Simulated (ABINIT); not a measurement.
# LuPd3 (Pm-3m): zone-centre phonons

Aim: the zone-centre modes of LuPd3 (Pm-3m).

Calculated with ABINIT 10.8.3; DFT PBEsol, scalar-relativistic, plane waves, PseudoDojo norm-conserving pseudopotentials.

In doubt: a PseudoDojo file used here is known to give poor structures and forces, which bears on pressures, cells, forces and phonons.

## Step 1: Starting point

The structure is cubic, space group Pm-3m (No. 221). The conventional cell has a = 4.029 Å, b = 4.029 Å, c = 4.029 Å, α = 90.00°, β = 90.00°, γ = 90.00°. Lu has 12 Pd at 2.85 Å nearest. Nearest to Pd lie 4 Lu at 2.85 Å and 8 Pd at 2.85 Å. Farther neighbours are not listed.

## Step 2: A probe with smearing

A first run with smearing and empty bands tells whether the crystal has a gap, which decides between fixed occupations and smearing later on.

File probe.abi:

```
# ground state
tolvrs 1.0d-08
prtden 1
prtwf 1

# basis, mesh and filling
ecut 46.0
ngkpt 4 4 4
nshiftk 1
shiftk 0.0 0.0 0.0
istwfk *1
occopt 7
tsmear 0.005
nband 52
nstep 100
diemac 9.0
prtebands 0
prtgsr 0
useylm 1

# cell and atoms
acell 3*1.0 Angstrom
rprim 
    4.029 0.0 0.0
    0.0 4.029 0.0
    0.0 0.0 4.029
ntypat 2
znucl 71 46
natom 4
typat 1 2 2 2
xred 
    0.0 0.0 0.0
    0.0 0.5 0.5
    0.5 0.0 0.5
    0.5 0.5 0.0
pp_dirpath "./pseudo"
pseudos "Lu.upf, Pd.upf"
```

Started as:

```sh
$ OMP_NUM_THREADS=1 mpirun -n 10 abinit probe.abi > probe.log
```

Numbers of over 12 decimals in the logs are rounded to 6 here.

probe.abo, the main output file:

```text
[banners, grids, parts of the stress and lines that vanish by symmetry left out]
- input  file    -> probe.abi
- output file    -> probe.abo
- root for input  files -> probei
[...]
Symmetries : space group Pm -3 m (#221); Bravais cP (primitive cubic)
[...]
mpw =        6704          nfft =      110592          nkpt =          10
[...]
== DATASET  1 ==================================================================
[...]
cutoff_energies: {ecut:  46.0, pawecutdg:  -1.0, }
[...]
ETOT  1  -631.60342456064    -6.316E+02 4.931E-01 6.698E+04
 ETOT  2  -590.37088414898     4.123E+01 1.858E-01 4.767E+05
 ETOT  3  -644.89662838726    -5.453E+01 6.889E-01 3.327E+04
 ETOT  4  -646.64893482157    -1.752E+00 3.070E-02 3.216E+04
 ETOT  5  -650.84009242663    -4.191E+00 2.496E-02 1.535E+03
[...]
ETOT 17  -651.17744908416    -6.044E-09 2.603E-04 2.429E-07
 ETOT 18  -651.17744908415     3.752E-12 5.630E-05 2.934E-09
 At SCF step   18       vres2   =  2.93E-09 < tolvrs=  1.00E-08 =>converged.
[...]
sigma(1 1)=  5.84544022E-05  sigma(3 2)=  0.00000000E+00
  sigma(2 2)=  5.84544022E-05  sigma(3 1)=  0.00000000E+00
  sigma(3 3)=  5.84544022E-05  sigma(2 1)=  0.00000000E+00
[...]
convergence: {deltae:  3.752E-12, res2:  2.934E-09, residm:  5.630E-05, diffor: null, }
etotal    :  -6.51177449E+02
[...]
sigma(1 1)=  5.84544022E-05  sigma(3 2)=  0.00000000E+00
  sigma(2 2)=  5.84544022E-05  sigma(3 1)=  0.00000000E+00
  sigma(3 3)=  5.84544022E-05  sigma(2 1)=  0.00000000E+00
[...]
- sigma(1 1)=  1.71978789E+00  sigma(3 2)=  0.00000000E+00
- sigma(2 2)=  1.71978789E+00  sigma(3 1)=  0.00000000E+00
- sigma(3 3)=  1.71978789E+00  sigma(2 1)=  0.00000000E+00
[...]
fcart     -0.0000000000E+00 -0.0000000000E+00 -0.0000000000E+00
           strten      5.8454402151E-05  5.8454402151E-05  5.8454402151E-05
================================================================================

[key lines of the parts left out:]
pressure_GPa:  -1.7198E+00
```

Elapsed: 27 s, on 10 MPI ranks of Arm Neoverse V1, shared host; 4.5 min of CPU time.

Read from the output:

* volume per atom: 16.35 Å³
* pressure: -1.720 GPa
* gap on the k-mesh: 0 eV

No gap opens on this mesh, so smearing is kept; the printed pressure holds the stress of the finite basis too.

## Step 3: Relaxation

The harmonic expansion needs vanishing forces, and a free crystal bears no stress, so cell and atoms are brought to rest. Stress is more sensitive to the basis than forces are: the last 3 Ha under the cutoff are smoothed with ecutsm, and the cutoff is raised above that of the later runs.

File relax.abi:

```
# relaxation
ionmov 2
optcell 2
dilatmx 1.08
ntime 40
tolmxf 1.0d-05
tolvrs 1.0d-14
prtwf 0
prtden 0
chksymtnons 0

# basis, mesh and filling
ecut 56.0
ecutsm 3.0
ngkpt 8 8 8
nshiftk 1
shiftk 0.0 0.0 0.0
istwfk *1
occopt 7
tsmear 0.01
nband 52
nstep 100
diemac 1000000.0
prtebands 0
prtgsr 0
useylm 1

# cell and atoms
acell 3*1.0 Angstrom
rprim 
    4.029 0.0 0.0
    0.0 4.029 0.0
    0.0 0.0 4.029
ntypat 2
znucl 71 46
natom 4
typat 1 2 2 2
xred 
    0.0 0.0 0.0
    0.0 0.5 0.5
    0.5 0.0 0.5
    0.5 0.5 0.0
pp_dirpath "./pseudo"
pseudos "Lu.upf, Pd.upf"
```

Started as:

```sh
$ OMP_NUM_THREADS=1 mpirun -n 16 abinit relax.abi > relax.log
```

relax.abo, the main output file:

```text
[banners, grids, parts of the stress and lines that vanish by symmetry left out]
- input  file    -> relax.abi
- output file    -> relax.abo
- root for input  files -> relaxi
[...]
Symmetries : space group Pm -3 m (#221); Bravais cP (primitive cubic)
[...]
mpw =       11176          nfft =      216000          nkpt =          35
[...]
== DATASET  1 ==================================================================
[...]
-    --> not optimal distribution: autoparal keyword recommended in input file <--
[...]
cutoff_energies: {ecut:  56.0, pawecutdg:  -1.0, }
[...]
ETOT  1  -632.63084306259    -6.326E+02 5.511E-01 1.216E+05
 ETOT  2  -598.13167905299     3.450E+01 2.624E-01 7.910E+05
 ETOT  3  -646.97617213204    -4.884E+01 3.204E-01 4.061E+04
 ETOT  4  -646.52655244628     4.496E-01 1.047E-01 6.565E+04
 ETOT  5  -650.64009649857    -4.114E+00 9.512E-02 6.425E+03
[...]
At SCF step   20       vres2   =  1.16E-15 < tolvrs=  1.00E-14 =>converged.
[...]
sigma(1 1)=  5.37105781E-05  sigma(3 2)=  0.00000000E+00
  sigma(2 2)=  5.37105781E-05  sigma(3 1)=  0.00000000E+00
  sigma(3 3)=  5.37105781E-05  sigma(2 1)=  0.00000000E+00
[...]
convergence: {deltae:  3.934E-11, res2:  1.164E-15, residm:  9.358E-05, diffor: null, }
etotal    :  -6.51177936E+02
[...]
ETOT  1  -651.17355749287    -6.512E+02 2.125E-01 3.344E+01
[...]
At SCF step   12       vres2   =  9.17E-16 < tolvrs=  1.00E-14 =>converged.
[...]
sigma(1 1)=  2.86102158E-05  sigma(3 2)=  0.00000000E+00
  sigma(2 2)=  2.86102158E-05  sigma(3 1)=  0.00000000E+00
  sigma(3 3)=  2.86102158E-05  sigma(2 1)=  0.00000000E+00
[...]
convergence: {deltae:  4.786E-11, res2:  9.166E-16, residm:  9.121E-05, diffor: null, }
etotal    :  -6.51178024E+02
[...]
ETOT  1  -651.17244522017    -6.512E+02 4.798E+00 4.225E+01
[...]
At SCF step   12       vres2   =  1.51E-15 < tolvrs=  1.00E-14 =>converged.
[...]
sigma(1 1)= -4.95541142E-07  sigma(3 2)=  0.00000000E+00
  sigma(2 2)= -4.95541142E-07  sigma(3 1)=  0.00000000E+00
  sigma(3 3)= -4.95541142E-07  sigma(2 1)=  0.00000000E+00
[...]
convergence: {deltae:  4.025E-11, res2:  1.507E-15, residm:  8.093E-06, diffor: null, }
etotal    :  -6.51178057E+02
[...]
ETOT  1  -651.17805580787    -6.512E+02 5.533E-06 1.235E-02
[...]
ETOT  9  -651.17805745701     2.012E-11 1.048E-06 3.088E-14
 ETOT 10  -651.17805745700     8.299E-12 7.039E-07 7.844E-16
 At SCF step   10       vres2   =  7.84E-16 < tolvrs=  1.00E-14 =>converged.
[...]
sigma(1 1)=  4.43716786E-09  sigma(3 2)=  0.00000000E+00
  sigma(2 2)=  4.43716781E-09  sigma(3 1)=  0.00000000E+00
  sigma(3 3)=  4.43716773E-09  sigma(2 1)=  0.00000000E+00
[...]
convergence: {deltae:  8.299E-12, res2:  7.844E-16, residm:  7.039E-07, diffor: null, }
etotal    :  -6.51178057E+02
[...]
At Broyd/MD step   4, gradients are converged :
[...]
sigma(1 1)=  4.43716786E-09  sigma(3 2)=  0.00000000E+00
  sigma(2 2)=  4.43716781E-09  sigma(3 1)=  0.00000000E+00
  sigma(3 3)=  4.43716773E-09  sigma(2 1)=  0.00000000E+00
[...]
- sigma(1 1)=  1.30545986E-04  sigma(3 2)=  0.00000000E+00
- sigma(2 2)=  1.30545984E-04  sigma(3 1)=  0.00000000E+00
- sigma(3 3)=  1.30545982E-04  sigma(2 1)=  0.00000000E+00
[...]
fcart     -0.0000000000E+00 -0.0000000000E+00 -0.0000000000E+00
           strten      4.4371678623E-09  4.4371678068E-09  4.4371677305E-09
================================================================================

[key lines of the parts left out:]
pressure_GPa:  -1.3055E-04
Total energy (etotal) [Ha]= -6.51178057457002E+02
```

The job ended after 6.9 min (16 MPI ranks).

Relaxation path:

```csv
step,energy less that of the first step (eV),largest force (eV/Å),volume (Å³)
1,0.0000,0.0000,65.40
2,-0.0024,0.0000,65.09
3,-0.0033,0.0000,64.73
4,-0.0033,0.0000,64.74
```

```csv
"conventional cell, symmetrised",before,after,change
a (Å),4.029,4.015,-0.3 %
b (Å),4.029,4.015,-0.3 %
c (Å),4.029,4.015,-0.3 %
volume (Å³/atom),16.35,16.18,-1.0 %
```

The relaxed structure:

```xyz
4
Lattice="4.0153 0.0000 0.0000 0.0000 4.0153 0.0000 0.0000 0.0000 4.0153" Properties=species:S:1:pos:R:3 pbc="T T T"
Lu    0.0000    0.0000    0.0000
Pd    0.0000    2.0077    2.0077
Pd    2.0077    0.0000    2.0077
Pd    2.0077    2.0077    0.0000
```

This step gave:

```yaml
volume_per_atom: 16.18 Å³
pressure: -1.31e-4 GPa
```

The volume changes by -1.0 % in this run and stands -1.0 % from the first cell.

## Step 4: Self-consistent run for the response

First-order wavefunctions inherit every error of the ground state, hence the very tight tolvrs. Smearing stays on, as the first look found no gap above 0.3 eV.

File gs.abi:

```
# ground state
tolvrs 1.0d-16
prtden 1
prtwf 1

# basis, mesh and filling
ecut 46.0
ngkpt 8 8 8
nshiftk 1
shiftk 0.0 0.0 0.0
istwfk *1
occopt 7
tsmear 0.01
nband 52
nstep 100
diemac 1000000.0
prtebands 0
prtgsr 0
useylm 1

# cell and atoms
acell 3*1.0 Angstrom
rprim 
    4.015308238 0.0 0.0
    0.0 4.015308238 0.0
    0.0 0.0 4.015308238
ntypat 2
znucl 71 46
natom 4
typat 1 2 2 2
xred 
    0.0 0.0 0.0
    0.0 0.5 0.5
    0.5 0.0 0.5
    0.5 0.5 0.0
pp_dirpath "./pseudo"
pseudos "Lu.upf, Pd.upf"
```

Started as:

```sh
$ OMP_NUM_THREADS=1 mpirun -n 16 abinit gs.abi > gs.log
```

gs.abo, the main output file:

```text
[banners, grids, parts of the stress and lines that vanish by symmetry left out]
- input  file    -> gs.abi
- output file    -> gs.abo
- root for input  files -> gsi
[...]
Symmetries : space group Pm -3 m (#221); Bravais cP (primitive cubic)
[...]
mpw =        6619          nfft =      110592          nkpt =          35
[...]
== DATASET  1 ==================================================================
[...]
-    --> not optimal distribution: autoparal keyword recommended in input file <--
[...]
cutoff_energies: {ecut:  46.0, pawecutdg:  -1.0, }
[...]
ETOT  1  -632.59321054126    -6.326E+02 5.984E-01 6.304E+04
 ETOT  2  -598.11290602604     3.448E+01 2.686E-01 4.080E+05
 ETOT  3  -646.88281525641    -4.877E+01 2.167E-01 2.159E+04
 ETOT  4  -646.58862057034     2.942E-01 5.376E-02 3.334E+04
 ETOT  5  -650.66002278978    -4.071E+00 3.355E-02 3.168E+03
[...]
ETOT 20  -651.17779469185     1.228E-11 1.521E-05 5.597E-16
 ETOT 21  -651.17779469182     3.070E-11 5.503E-05 1.679E-17
 At SCF step   21       vres2   =  1.68E-17 < tolvrs=  1.00E-16 =>converged.
[...]
sigma(1 1)=  1.24731528E-05  sigma(3 2)=  0.00000000E+00
  sigma(2 2)=  1.24731528E-05  sigma(3 1)=  0.00000000E+00
  sigma(3 3)=  1.24731528E-05  sigma(2 1)=  0.00000000E+00
[...]
convergence: {deltae:  3.070E-11, res2:  1.679E-17, residm:  5.503E-05, diffor: null, }
etotal    :  -6.51177795E+02
[...]
sigma(1 1)=  1.24731528E-05  sigma(3 2)=  0.00000000E+00
  sigma(2 2)=  1.24731528E-05  sigma(3 1)=  0.00000000E+00
  sigma(3 3)=  1.24731528E-05  sigma(2 1)=  0.00000000E+00
[...]
- sigma(1 1)=  3.66972826E-01  sigma(3 2)=  0.00000000E+00
- sigma(2 2)=  3.66972826E-01  sigma(3 1)=  0.00000000E+00
- sigma(3 3)=  3.66972826E-01  sigma(2 1)=  0.00000000E+00
[...]
fcart     -0.0000000000E+00 -0.0000000000E+00 -0.0000000000E+00
           strten      1.2473152826E-05  1.2473152826E-05  1.2473152826E-05
================================================================================

[key lines of the parts left out:]
pressure_GPa:  -3.6697E-01
```

It took 83 s on 16 MPI ranks.

Numbers from this step:

| Item | Value |
| --- | --- |
| pressure | -0.3670 GPa |

The cell stands at -0.37 GPa: the relaxation ran with a smoothed and higher cutoff, and the difference is a stress of the finite basis.

(Part 1 of 3 ends here.)

[Host names and launcher messages were left out of these logs when they were recorded.]

[Logs are printed without paths, hosts, clocks, repeated set-up lines and the standing remarks that a program may print on its own settings, such as how far it seeks lower states.]

[Hosts, paths, dates, database ids (printed as entryN), source tags and the programs' standing remarks are cut or masked in the printed files.]
